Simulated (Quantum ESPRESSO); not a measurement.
## CsHgF3 (Pm-3m): cell and dielectric tensors by ph.x

Aim: the relaxed cell of CsHgF3 (Pm-3m) and its electronic and static dielectric tensors, which screen a charged defect from its periodic copies.

Calculated with Quantum ESPRESSO 7.5; Quantum ESPRESSO plane-wave DFT, PBEsol, GBRV 1.5 PBEsol potentials.

## 1. Set-up

It takes space group Pm-3m (No. 221, cubic). Conventional cell: a = 4.595 Å, b = 4.595 Å, c = 4.595 Å, α = 90.00°, β = 90.00°, γ = 90.00°. Nearest to Cs lie 12 F at 3.25 Å. Nearest to Hg lie 6 F at 2.30 Å. Nearest to F lie 2 Hg at 2.30 Å and 4 Cs at 3.25 Å. Farther neighbours and most contacts between anions are not listed.

## 2. Relaxing cell and atoms

Linear response needs a structure at rest, so cell and atoms are relaxed first, and a last SCF run takes the basis of the final cell.

pw.in

```
&CONTROL
  calculation = 'vc-relax'
  prefix = 'pwscf'
  outdir = './tmp'
  pseudo_dir = './pseudo'
  tprnfor = .true.
  tstress = .true.
  disk_io = 'low'
  nstep = 70
  forc_conv_thr = 0.00019
  etot_conv_thr = 0.0001
/
&SYSTEM
  ibrav = 0
  nat = 5
  ntyp = 3
  ecutwfc = 40
  ecutrho = 324
  nbnd = 25
  occupations = 'fixed'
/
&ELECTRONS
  conv_thr = 5d-09
  electron_maxstep = 100
  mixing_beta = 0.5
/
&IONS
  ion_dynamics = 'bfgs'
/
&CELL
  press_conv_thr = 0.3
/
ATOMIC_SPECIES
Cs   132.9055 cs_pbesol_v1.uspp.F.UPF
Hg   200.5920 hg_pbesol_v1.uspp.F.UPF
F     18.9984 f_pbesol_v1.4.uspp.F.UPF
CELL_PARAMETERS angstrom
   4.5954497000    0.0000000000    0.0000000000
   0.0000000000    4.5954497000    0.0000000000
   0.0000000000    0.0000000000    4.5954497000
ATOMIC_POSITIONS crystal
Cs     0.0000000000    0.0000000000    0.0000000000
Hg     0.5000000000    0.5000000000    0.5000000000
F      0.0000000000    0.5000000000    0.5000000000
F      0.5000000000    0.5000000000    0.0000000000
F      0.5000000000    0.0000000000    0.5000000000
K_POINTS automatic
6 6 6 0 0 0
```

On the command line:

```bash
OMP_NUM_THREADS=1 mpirun -n 4 pw.x -nk 4 -in pw.in > pw.out
```

The log of the run:

```text
[shortened: banners, details of potentials and solvers, and blank lines are left out]
     Message from routine setup:
     using ibrav=0 with symmetry is DISCOURAGED, use correct ibrav instead
     K-points division:     npool     =       4
     G-vector sticks info
     bravais-lattice index     =            0
     lattice parameter (alat)  =       8.6841  a.u.
     unit-cell volume          =     654.9085 (a.u.)^3
     number of atoms/cell      =            5
     number of atomic types    =            3
     number of electrons       =        42.00
     number of Kohn-Sham states=           25
     kinetic-energy cutoff     =      40.0000  Ry
     charge density cutoff     =     324.0000  Ry
     scf convergence threshold =      5.0E-09
     mixing beta               =       0.5000
     number of iterations used =            8  plain     mixing
     energy convergence thresh.=      1.0E-04
     force convergence thresh. =      1.9E-04
     press convergence thresh. =      3.0E-01
     Exchange-correlation= SLA  PW   PSX  PSC
                           (   1   4  10   8   0   0   0)
     nstep                     =           70
     crystal axes: (cart. coord. in units of alat)
               a(1) = (   1.000000   0.000000   0.000000 )
               a(2) = (   0.000000   1.000000   0.000000 )
               a(3) = (   0.000000   0.000000   1.000000 )
     PseudoPot. # 1 for Cs read from file:
     cs_pbesol_v1.uspp.F.UPF
     Pseudo is Ultrasoft + core correction, Zval =  9.0
[...]
PseudoPot. # 2 for Hg read from file:
     hg_pbesol_v1.uspp.F.UPF
     Pseudo is Ultrasoft + core correction, Zval = 12.0
[...]
PseudoPot. # 3 for F  read from file:
     f_pbesol_v1.4.uspp.F.UPF
     Pseudo is Ultrasoft, Zval =  7.0
     atomic species   valence    mass     pseudopotential
     Cs                9.00   132.90550     Cs( 1.00)
     Hg               12.00   200.59200     Hg( 1.00)
     F                 7.00    18.99840     F ( 1.00)
     48 Sym. Ops., with inversion, found
     site n.     atom                  positions (alat units)
         1        Cs     tau(   1) = (   0.0000000   0.0000000   0.0000000  )
         2        Hg     tau(   2) = (   0.5000000   0.5000000   0.5000000  )
[...]
number of k points=    20
                       cart. coord. in units 2pi/alat
        k(    1) = (   0.0000000   0.0000000   0.0000000), wk =   0.0092593
        k(    2) = (   0.0000000   0.0000000   0.1666667), wk =   0.0555556
[...]
Dense  grid:    64373 G-vectors     FFT dimensions: (  50,  50,  50)
     Smooth grid:    22335 G-vectors     FFT dimensions: (  36,  36,  36)
     starting charge      41.9622, renormalised to      42.0000
     Self-consistent Calculation
     iteration #  1     ecut=    40.00 Ry     beta= 0.50
     total energy              =    -315.97732355 Ry
     estimated scf accuracy    <       0.65409279 Ry
     iteration #  2     ecut=    40.00 Ry     beta= 0.50
[...]
total energy              =    -316.21110470 Ry
     estimated scf accuracy    <       0.00000002 Ry
     iteration # 10     ecut=    40.00 Ry     beta= 0.50
[...]
k = 0.0000 0.0000 0.0000 (  2801 PWs)   bands (ev):
   -16.7693 -16.4739 -16.4739 -14.5042  -1.5033  -1.5033  -1.5033   0.1030
     0.1030   0.1030   0.5803   0.5803   0.8806   0.8806   0.8806   2.1852
[...]
k = 0.0000 0.0000 0.1667 (  2825 PWs)   bands (ev):
   -16.7424 -16.4771 -16.4735 -14.5119  -1.5378  -1.4846  -1.4846  -0.4112
     0.0578   0.0578   0.1043   0.5809   0.8635   0.8635   1.6820   2.1536
[...]
[... the bands of further k-points are left out ...]
     highest occupied, lowest unoccupied level (ev):     4.5337    4.9446
!    total energy              =    -316.21110470 Ry
     estimated scf accuracy    <          1.3E-09 Ry
[...]
convergence has been achieved in  10 iterations
     Forces acting on atoms (cartesian axes, Ry/au):
     atom    1 type  1   force =     0.00000000    0.00000000    0.00000000
     atom    2 type  2   force =     0.00000000    0.00000000    0.00000000
[...]
Total force =     0.000000     Total SCF correction =     0.000000
          total   stress  (Ry/bohr**3)                   (kbar)     P=       -9.69
  -0.00006585   0.00000000   0.00000000           -9.69        0.00        0.00
   0.00000000  -0.00006585   0.00000000            0.00       -9.69        0.00
[...]
number of scf cycles    =   1
     number of bfgs steps    =   0
     enthalpy           new  =    -316.2111047014 Ry
     new trust radius        =       0.0084254270 bohr
[...]
new unit-cell volume =    651.67961 a.u.^3 (    96.56895 Ang^3 )
[...]
CELL_PARAMETERS (angstrom)
   4.587884862   0.000000000   0.000000000
   0.000000000   4.587884862   0.000000000
[...]
ATOMIC_POSITIONS (crystal)
Cs               0.0000000000        0.0000000000        0.0000000000
Hg               0.5000000000        0.5000000000        0.5000000000
[...]
Self-consistent Calculation
[...]
k = 0.0000 0.0000 0.0000 (  2801 PWs)   bands (ev):
[...]
k = 0.0000 0.0000 0.1674 (  2825 PWs)   bands (ev):
[...]
[... the bands of further k-points are left out ...]
     highest occupied, lowest unoccupied level (ev):     4.7296    5.1348
!    total energy              =    -316.21143295 Ry
[...]
convergence has been achieved in   7 iterations
     Forces acting on atoms (cartesian axes, Ry/au):
[...]
Total force =     0.000000     Total SCF correction =     0.000000
          total   stress  (Ry/bohr**3)                   (kbar)     P=       -2.31
[...]
number of scf cycles    =   3
     number of bfgs steps    =   2
     enthalpy           old  =    -316.2112840404 Ry
     enthalpy           new  =    -316.2114329548 Ry
     CASE: enthalpy          _new < enthalpy          _old
     new trust radius        =       0.0065849206 bohr
[...]
new unit-cell volume =    644.34724 a.u.^3 (    95.48241 Ang^3 )
[...]
CELL_PARAMETERS (angstrom)
[...]
ATOMIC_POSITIONS (crystal)
[...]
Self-consistent Calculation
[...]
c_bands:  1 eigenvalues not converged
[...]
End of self-consistent calculation
          k = 0.0000 0.0000 0.0000 (  2777 PWs)   bands (ev):
   -16.6524 -16.3430 -16.3430 -14.3069  -1.3317  -1.3317  -1.3317   0.3039
     0.3039   0.3039   0.8060   0.8060   1.0143   1.0143   1.0143   2.3224
[...]
12.5190
          k = 0.0000 0.0000 0.1676 (  2765 PWs)   bands (ev):
   -16.6242 -16.3461 -16.3425 -14.3151  -1.3677  -1.3117  -1.3117  -0.2521
     0.2554   0.2554   0.3053   0.8066   0.9947   0.9947   1.8737   2.2900
[...]
12.6242
     [... the bands of further k-points are left out ...]
     highest occupied, lowest unoccupied level (ev):     4.7918    5.1951
!    total energy              =    -316.21128273 Ry
[...]
The total energy is the sum of the following terms:
     one-electron contribution =    -111.51718842 Ry
     hartree contribution      =      84.97654383 Ry
     xc contribution           =     -96.49509024 Ry
     ewald contribution        =    -193.17554790 Ry
     convergence has been achieved in  12 iterations
     Forces acting on atoms (cartesian axes, Ry/au):
     atom    1 type  1   force =     0.00000000    0.00000000    0.00000000
     atom    2 type  2   force =     0.00000000    0.00000000    0.00000000
[...]
Total force =     0.000000     Total SCF correction =     0.000000
          total   stress  (Ry/bohr**3)                   (kbar)     P=       -0.45
  -0.00000303   0.00000000   0.00000000           -0.45        0.00        0.00
   0.00000000  -0.00000303   0.00000000            0.00       -0.45        0.00
[...]
JOB DONE.
```

Wall time 47 s (4 MPI ranks of Arm Neoverse V1, shared host); peak memory 0.53 GiB; 3.1 min of CPU time.

The volume goes from 97.05 to 95.48 Å³, a change of -1.6 %.

## 3. Response to a field and to displacements

After an SCF run on the relaxed cell, ph.x solves the response to a uniform field (electronic tensor, Born charges) and to each displacement at the zone centre; dynmat.x imposes the sum rule and adds the polar modes' share, which gives the static tensor.

pw.in, as its differences from that of step 2:

```diff
@@ -1,3 +1,3 @@
 &CONTROL
-  calculation = 'vc-relax'
+  calculation = 'scf'
   prefix = 'pwscf'
@@ -6,7 +6,3 @@
   tprnfor = .true.
-  tstress = .true.
   disk_io = 'low'
-  nstep = 70
-  forc_conv_thr = 0.00019
-  etot_conv_thr = 0.0001
 /
@@ -26,8 +22,2 @@
 /
-&IONS
-  ion_dynamics = 'bfgs'
-/
-&CELL
-  press_conv_thr = 0.3
-/
 ATOMIC_SPECIES
@@ -37,5 +27,5 @@
 CELL_PARAMETERS angstrom
-   4.5954497000    0.0000000000    0.0000000000
-   0.0000000000    4.5954497000    0.0000000000
-   0.0000000000    0.0000000000    4.5954497000
+   4.5706130780    0.0000000000    0.0000000000
+   0.0000000000    4.5706130780    0.0000000000
+   0.0000000000    0.0000000000    4.5706130780
 ATOMIC_POSITIONS crystal
```

ph.in

```
dielectric tensors
&INPUTPH
  prefix = 'pwscf'
  outdir = './tmp'
  tr2_ph = 1d-15
  epsil = .true.
  trans = .true.
  fildyn = 'dyn'
  alpha_mix(1) = 0.5
/
0.0 0.0 0.0
```

dynmat.in

```
&INPUT
  fildyn = 'dyn'
  asr = 'crystal'
  lperm = .true.
/
```

On the command line:

```bash
OMP_NUM_THREADS=1 mpirun -n 4 pw.x -nk 4 -in pw.in > pw.out
OMP_NUM_THREADS=1 mpirun -n 4 ph.x -nk 4 -in ph.in > ph.out
OMP_NUM_THREADS=1 dynmat.x -in dynmat.in > dynmat.out
```

The log of the run:

```text
[shortened: banners, details of potentials and solvers, and blank lines are left out]
[banner, memory and clock lines left out]
     ./tmp/pwscf.save/
     IMPORTANT: XC functional enforced from input :
     Exchange-correlation= PBESOL
                           (   1   4  10   8   0   0   0)
     Any further DFT definition will be discarded
     Please, verify this is what you really want
     G-vector sticks info
     Number and degeneracy of irreps per q-point
       N         xq(1)         xq(2)         xq(3)   N irreps
       1   0.000000000   0.000000000   0.000000000       5
        3   3   3   3   3
     Calculation of q =    0.0000000   0.0000000   0.0000000
     dielectric tensors
     bravais-lattice index     =            0
     lattice parameter (alat)  =       8.6372  a.u.
     unit-cell volume          =     644.3472 (a.u.)^3
     number of atoms/cell      =            5
     number of atomic types    =            3
     kinetic-energy cut-off    =      40.0000  Ry
     charge density cut-off    =     324.0000  Ry
     convergence threshold     =      1.0E-15
     beta                      =       0.5000
     number of iterations used =            4
     Exchange-correlation= PBESOL
                           (   1   4  10   8   0   0   0)
     crystal axes: (cart. coord. in units of alat)
               a(1) = (  1.0000  0.0000  0.0000 )
               a(2) = (  0.0000  1.0000  0.0000 )
               a(3) = (  0.0000  0.0000  1.0000 )
     Atoms inside the unit cell:
     site n.  atom      mass           positions (alat units)
        1  Cs    132.9055   tau(    1) = (    0.00000    0.00000    0.00000  )
        2  Hg    200.5920   tau(    2) = (    0.50000    0.50000    0.50000  )
        3  F      18.9984   tau(    3) = (    0.00000    0.50000    0.50000  )
        4  F      18.9984   tau(    4) = (    0.50000    0.50000    0.00000  )
        5  F      18.9984   tau(    5) = (    0.50000    0.00000    0.50000  )
     Computing dynamical matrix for
                    q = (   0.0000000   0.0000000   0.0000000 )
     49 Sym.Ops. (with q -> -q+G )
     G cutoff =  612.2544  (  63461 G-vectors)     FFT grid: ( 50, 50, 50)
     G cutoff =  302.3479  (  22119 G-vectors)  smooth grid: ( 36, 36, 36)
     number of k points=    20
                       cart. coord. in units 2pi/alat
        k(    1) = (   0.0000000   0.0000000   0.0000000), wk =   0.0092593
[... left out ...]
     PseudoPot. # 1 for Cs read from file:
     cs_pbesol_v1.uspp.F.UPF
     Pseudo is Ultrasoft + core correction, Zval =  9.0
[...]
PseudoPot. # 2 for Hg read from file:
     hg_pbesol_v1.uspp.F.UPF
     Pseudo is Ultrasoft + core correction, Zval = 12.0
[...]
PseudoPot. # 3 for F  read from file:
     f_pbesol_v1.4.uspp.F.UPF
     Pseudo is Ultrasoft, Zval =  7.0
     Mode symmetry, O_h (m-3m)  point group:
     Electric field:
     Dielectric constant
     Born effective charges as d Force / d E
     Atomic displacements:
     There are    5 irreducible representations
     Representation     1      3 modes -  To be done
     Representation     2      3 modes -  To be done
     Representation     3      3 modes -  To be done
[... left out ...]
           atom    3  F     Mean Z*:       -1.34477
      Ex  (       -2.12598        0.00000        0.00000 )
      Ey  (        0.00000       -0.95417        0.00000 )
      Ez  (        0.00000        0.00000       -0.95417 )
           atom    4  F     Mean Z*:       -1.34477
      Ex  (       -0.95417        0.00000        0.00000 )
      Ey  (        0.00000       -0.95417        0.00000 )
      Ez  (        0.00000        0.00000       -2.12598 )
           atom    5  F     Mean Z*:       -1.34477
      Ex  (       -0.95417        0.00000        0.00000 )
      Ey  (        0.00000       -2.12598        0.00000 )
      Ez  (        0.00000        0.00000       -0.95417 )
          Effective charges Sum: Mean:        0.00937
              0.00937        0.00000        0.00000
[... left out ...]
          Effective charges (d Force / dE) in cartesian axis with asr applied:
           atom    1  Cs    Mean Z*:        1.33819
      E*x (        1.33819        0.00000        0.00000 )
      E*y (        0.00000        1.33819        0.00000 )
      E*z (        0.00000        0.00000        1.33819 )
           atom    2  Hg    Mean Z*:        2.70176
      E*x (        2.70176        0.00000        0.00000 )
      E*y (        0.00000        2.70176        0.00000 )
      E*z (        0.00000        0.00000        2.70176 )
           atom    3  F     Mean Z*:       -1.34665
      E*x (       -2.12786        0.00000        0.00000 )
      E*y (        0.00000       -0.95605        0.00000 )
      E*z (        0.00000        0.00000       -0.95605 )
           atom    4  F     Mean Z*:       -1.34665
      E*x (       -0.95605        0.00000        0.00000 )
      E*y (        0.00000       -0.95605        0.00000 )
      E*z (        0.00000        0.00000       -2.12786 )
           atom    5  F     Mean Z*:       -1.34665
      E*x (       -0.95605        0.00000        0.00000 )
      E*y (        0.00000       -2.12786        0.00000 )
      E*z (        0.00000        0.00000       -0.95605 )
     Representation #   1 modes #   1   2   3
     Self-consistent Calculation
[... left out ...]
     Self-consistent Calculation
[... left out ...]
          Dielectric constant in cartesian axis
          (       3.360171673       0.000000000       0.000000000 )
          (       0.000000000       3.360171673       0.000000000 )
          (       0.000000000       0.000000000       3.360171673 )
[... left out ...]
     freq (    1) =       0.055428 [THz] =       1.848866 [cm-1]
     freq (    2) =       0.055428 [THz] =       1.848866 [cm-1]
     freq (    3) =       0.055428 [THz] =       1.848866 [cm-1]
     freq (    4) =       1.681809 [THz] =      56.099108 [cm-1]
     freq (    5) =       1.681809 [THz] =      56.099108 [cm-1]
     freq (    6) =       1.681809 [THz] =      56.099108 [cm-1]
     freq (    7) =       1.992917 [THz] =      66.476560 [cm-1]
     freq (    8) =       1.992917 [THz] =      66.476560 [cm-1]
     freq (    9) =       1.992917 [THz] =      66.476560 [cm-1]
     freq (   10) =       2.708798 [THz] =      90.355763 [cm-1]
     freq (   11) =       2.708798 [THz] =      90.355763 [cm-1]
     freq (   12) =       2.708798 [THz] =      90.355763 [cm-1]
     freq (   13) =      10.660478 [THz] =     355.595277 [cm-1]
     freq (   14) =      10.660478 [THz] =     355.595277 [cm-1]
     freq (   15) =      10.660478 [THz] =     355.595277 [cm-1]
[... left out ...]
     freq (   1-   3) =          1.8  [cm-1]   --> T_1u G_15  G_4- I
     freq (   4-   6) =         56.1  [cm-1]   --> T_1u G_15  G_4- I
     freq (   7-   9) =         66.5  [cm-1]   --> T_2u G_25  G_5-
     freq (  10-  12) =         90.4  [cm-1]   --> T_1u G_15  G_4- I
     freq (  13-  15) =        355.6  [cm-1]   --> T_1u G_15  G_4- I
```

Run time: 6.6 min. Hardware: 4 MPI ranks; peak memory 0.51 GiB; 27 min of CPU time.

dynmat.x ends with

```
# mode   [cm-1]    [THz]      IR
    1     -0.00   -0.0000    0.0000
    2     -0.00   -0.0000    0.0000
    3      0.00    0.0000    0.0000
    4     56.13    1.6829    0.4170
    5     56.13    1.6829    0.4170
    6     56.13    1.6829    0.4170
    7     66.48    1.9929    0.0000
    8     66.48    1.9929    0.0000
    9     66.48    1.9929    0.0000
   10     88.52    2.6536    3.2210
   11     88.52    2.6536    3.2210
   12     88.52    2.6536    3.2210
   13    355.87   10.6686    5.2308
   14    355.87   10.6686    5.2308
   15    355.87   10.6686    5.2308

Electronic dielectric permittivity tensor (relative, adimensional)
         3.360172    0.000000    0.000000
         0.000000    3.360172    0.000000
         0.000000    0.000000    3.360172

 ... with zone-center polar mode contributions
        16.421691   -0.000000   -0.000000
        -0.000000   16.421691    0.000000
        -0.000000    0.000000   16.421691
```

Electronic dielectric tensor:

```
3.36 0.00 0.00
0.00 3.36 0.00
0.00 0.00 3.36
```

Static dielectric tensor:

```
16.42  0.00  0.00
 0.00 16.42  0.00
 0.00  0.00 16.42
```

Optical modes at the zone centre without the long-range field (cm⁻¹): 56, 56, 56, 66, 66, 66, 89, 89, 89, 356, 356, 356.

## 4. Summary of results

| Item | Value |
| --- | --- |
| electronic dielectric constant, mean | 3.36 |
| static dielectric constant, mean | 16.42 |
| lowest optical mode | 56 cm⁻¹ |
| highest optical mode without the long-range field | 356 cm⁻¹ |

The electrons alone screen by 3.36 on average and the ions raise this to 16.42, so the ions give 80 % of the static constant. All optical modes are real, so the cell is stable against zone-centre distortions; other wavevectors weren't tested. A semilocal functional tends to give too large an electronic constant, the mesh wasn't converged for it, and all is harmonic and at 0 K.

[Logs are printed without paths, hosts, clocks, repeated set-up lines and the standing remarks that a program may print on its own settings, such as how far it seeks lower states.]

[Hosts, paths, dates, database ids (printed as entryN), source tags and the programs' standing remarks are cut or masked in the printed files.]
